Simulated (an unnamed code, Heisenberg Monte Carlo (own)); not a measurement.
# From J_ij to an ordering temperature, by hand: MnSe

Given the computed couplings of MnSe, work out by hand what they imply, and check the program's own numbers.

Program: the unnamed code. Level of theory: PBEsol with U = 4 eV on Mn d; plane-wave spin-polarised DFT, collinear, default PAW files, exchange couplings from one run's states. Results are calculated unless marked as measured.

Experimental background.

“Structural and Magnetic Phase Transitions in MnTe-MnSe solid solutions” (2014, arxiv:1410.6562) quotes from earlier work for MnSe, NaCl-type cubic (powder): ordering temperature (Neel temperature of cubic phase) about 130 K [literature value; sample partly (30%) converted to NiAs phase below about 270 K, stacking …].

The database entry behind the starting cell differs from later determinations by our own check (about 0.4 % short), so it need not match the best structure at ambient conditions.

In doubt: couplings from runs with rigid moments are approximate, which bears on exchange couplings and what follows from them.

### Step 1. The structure

It takes space group Fm-3m (No. 225, cubic). The conventional cell has a = 5.440 Å, b = 5.440 Å, c = 5.440 Å, α = 90.00°, β = 90.00°, γ = 90.00°. Nearest to Mn lie 6 Se at 2.72 Å. Nearest to Se lie 6 Mn at 2.72 Å. Farther neighbours and most contacts between anions are not listed.

### Step 2. What the run gave

Contents of input.yaml:

```yaml
crystal:
  lattice:
    - [0.0, 2.72, 2.72]
    - [2.72, 0.0, 2.72]
    - [5.44, 5.44, 0.0]
  atoms:
    - { symbol: Mn, position: [0.0, 0.0, 0.0], spin: 4.5 }
    - { symbol: Mn, position: [0.0, 0.0, 0.5], spin: -4.5 }
    - { symbol: Se, position: [0.5, 0.5, 0.25] }
    - { symbol: Se, position: [0.5, 0.5, 0.75] }
magnetization:
  spin_polarized: true
kpoints:
  mp_grid: { grid: [8, 8, 4] }
  band_path:
    path:
      - [0.0, 0.0, 0.0]
      - [0.0, 0.0, -0.5]
      - [0.3125, 0.625, 0.125]
      - [0.3125, 0.6875, 0.5]
      - [0.5, 0.5, 0.5]
      - [0.0, 0.0, 0.0]
      - [0.34375, 0.6875, 0.6875]
    npoints: 11
hamiltonian:
  xc: pbesol
  hubbard:
    sites: [{ species: Mn, l: d, u_eff: 4.0, starting_ns: occupation_matrices }]
scf:
  occupations: { method: fermi_dirac, width: 0.1 }
  lower_state_search: "off"
output:
  write_bands: true
  eigenstates:
    nscf_kmesh: { grid: [10, 10, 5] }
    top_band: c46
    exchange_couplings: { magnetic: [{ species: Mn }] }
checkpoint:
  read: ground.run
```

Launch:

```
dft run input.yaml --threads 4 --pin off --max-ram 8192MiB --backend cpu --events-out ev --progress --plain --runs-dir out
```

Numbers of over 12 decimals in the logs are rounded to 6 here.

The log of the run:

```text
Mn: projections on atomic orbitals take those of the free atom [Ne] 3s2 3p6 3d5 4s2, of charge +0.00 (hamiltonian.pseudopotentials.projection_atoms); the dataset's partial waves leave at most 9.0e-7 of an orbital's norm unspanned inside its sphere
[...]
k-point 1 ↑: bands = [... 27 lower, 9.1880, 9.1880, 10.2170, 10.2170, 13.0905, 13.2656, 13.2656, 13.6387, ... 8 higher]
  k-point 2 ↑: bands = [... 27 lower, 9.0096, 9.0096, 10.4426, 10.4426, 12.9757, 13.2024, 13.2024, 13.8773, ... 8 higher]
  k-point 34 ↓: bands = [... 27 lower, 6.9861, 7.4169, 8.6444, 9.0556, 12.7372, 13.5036, 13.5863, 13.7883, ... 8 higher]
Occupation matrices written to <dir>
[key lines of the parts left out:]
SCF converged after 2 iterations
Magnetization: 0.0000 μB (31.0000 up, 31.0000 down)
Free energy (F): -18585.317991 eV
Fermi energy:    11.140858 eV
```

Run time: 7.1 min. Hardware: 4 threads of Arm Neoverse V2, shared host; peak memory 2 GiB.

This run about the antiferromagnetic state, at constrained moments, gave the couplings below. The convention is E = −Σ J_ij e_i·e_j over ordered pairs of unit vectors, so every pair counts twice and J > 0 favours parallel moments. The Mn atoms that carry the moments see the same couplings, so one of them stands for all; s is +1 for neighbours whose moment is parallel in this state and −1 for opposed ones.

```csv
distance (Å),neighbours z,s,J (meV)
3.85,6,+1,0.0446
3.85,6,-1,0.081
5.44,6,-1,-1.84
6.66,12,+1,-0.135
6.66,12,-1,-0.153
7.69,6,+1,-0.301
7.69,6,+1,-0.323
8.60,12,+1,-0.1
8.60,12,-1,-0.0963
9.42,6,-1,-0.0318
9.42,2,-1,-0.0378
```

Shells beyond 9.42 Å are left out: from this cut on the running sum stays, over the next shells, within 2.5 % of the sum out to 10.9 Å, so closeness to the program's value is partly built in; the exercise shows the formula.

### Step 3. Mean-field temperature

In mean field each spin sees h = 2 J₀ m along its own direction, with J₀ = Σ z s J (the 2 comes from counting each pair twice). For classical unit spins m = coth x − 1/x with x = h/k_BT, which is x/3 for small x, so order sets in at k_BT = 2 J₀/3.

| distance (Å) | z × s × J | term (meV) | running J₀ (meV) | 2 J₀/3k_B (K) |
| --- | --- | --- | --- | --- |
| 3.85 | 6 × (+1) × (0.0446) | 0.268 | 0.268 | 2.07 |
| 3.85 | 6 × (-1) × (0.081) | -0.486 | -0.218 | -1.69 |
| 5.44 | 6 × (-1) × (-1.84) | 11.0 | 10.8 | 83.7 |
| 6.66 | 12 × (+1) × (-0.135) | -1.62 | 9.20 | 71.2 |
| 6.66 | 12 × (-1) × (-0.153) | 1.84 | 11.0 | 85.4 |
| 7.69 | 6 × (+1) × (-0.301) | -1.81 | 9.23 | 71.4 |
| 7.69 | 6 × (+1) × (-0.323) | -1.94 | 7.29 | 56.4 |
| 8.60 | 12 × (+1) × (-0.1) | -1.20 | 6.09 | 47.1 |
| 8.60 | 12 × (-1) × (-0.0963) | 1.16 | 7.25 | 56.1 |
| 9.42 | 6 × (-1) × (-0.0318) | 0.191 | 7.44 | 57.6 |
| 9.42 | 2 × (-1) × (-0.0378) | 0.0756 | 7.52 | 58.1 |

With k_B = 0.08617 meV/K: T = 2 × 7.516 / (3 × 0.08617) = 58.1 K. The program, summing all shells, gives 59.6 K.

### Step 4. Energies of other orders

The energy of a collinear order is −Σ z s J a spin, with the signs s of that order. Summed by program over every pair out to 10.9 Å, against the free energies of self-consistent runs at a smearing of 0.1 eV (meV a magnetic atom, above «antiferro q=(0,0,1/2) +−»; q in fractions of the reciprocal vectors of the smallest cell):

| typed order | from the couplings | self-consistent | largest moment (μB) |
| --- | --- | --- | --- |
| antiferro q=(0,1/2,1/2) +− | 20.9 | 28.3 | 4.53 |
| ferro + | 27.6 | 37.5 | 4.56 |

### Step 5. Results

```
J₀ from the table                     : 7.52 meV
mean-field temperature by hand        : 58.1 K
mean-field temperature of the program : 59.6 K
```

The table gives J₀ = 7.52 meV and a mean-field temperature of 58.1 K, 2.5 % from the program's value. Summed by distance, the neighbours at 5.44 Å support the order most, with 11.0 meV. The negative terms, 5 of 11, work against the order and lower J₀ by 7.05 meV together. The couplings miss the energies of the other orders by up to 26 %; leaving out the last 1 Å of pairs moves the sums by up to 0.0492 meV. Fluctuations lower the estimate: 29.6 K by Tyablikov, 32.7 K by Monte Carlo (own code), smoothed heat-capacity peak and 34.5 K by its susceptibility peak, against 59.6 K in mean field. Possible causes of the miss against experiment: the U used is a customary value (see the range over U); the sums over empty bands are not converged; classical spins order lower than quantum ones.

To bear in mind: The temperatures are classical; the common factor (S+1)/S = 1.4 would raise each of them, so which level comes nearest to experiment can rest on a cancellation. On simple test lattices, Monte Carlo cells of this size put the heat-capacity peak about 5 % under the transition. Couplings at another state differ pair by pair by 23 % of their summed size (both at rigid moments); this tests the other formula, not the couplings tabled. In sibling runs with other settings (the Hubbard U, the kind of rotation, the functional and Hund's J; 1 of 7 at rigid moments) the mean-field temperature, where this order stays the lowest by its couplings, runs from 107 to 223 K; it is not, or not firmly, in 5 (rigid moments, LDA with U = 4 eV on Mn d, U = 2.4 eV on Mn d and U = 5.6 eV on Mn d, among others). This exercise is set only for crystals whose listed pairs give the program's mean-field value within 4 %, so that agreement is no test of the method. Temperatures are for classical spins of fixed length. The cell is a database entry; whether it is the phase that this substance takes at low temperature was not checked, so the results belong to this structure alone. The program's own search for lower states was off in the run that this rests on.

Comparison with the measured values:

| quantity | measured | mean field, by hand | Tyablikov | Monte Carlo (own code), smoothed heat-capacity peak | its susceptibility peak |
| --- | --- | --- | --- | --- | --- |
| ordering temperature (K) | 130 | 58 (-55.3 %) | 30 (-77.2 %) | 33 (-74.8 %) | 35 (-73.5 %) |

Measured values from arxiv:1410.6562 (2014).

Verdict: For the ordering temperature, of the levels listed nearest comes mean field, by hand (-55.3 %) and farthest Tyablikov (-77.2 %). No cell relaxation is part of this session. Limits of convergence are named above.

[Logs and program files are shortened in this print: banners, set-up blocks, solver, clock and traceback lines can be left out without a mark of their own.]

[Logs are printed without paths, hosts, clocks, repeated set-up lines and the standing remarks that a program may print on its own settings, such as how far it seeks lower states.]

[Hosts, paths, dates, database ids (printed as entryN), source tags and the programs' standing remarks are cut or masked in the printed files.]

[Where a cell is said to come from a database of computed structures, the database is the Materials Project.]
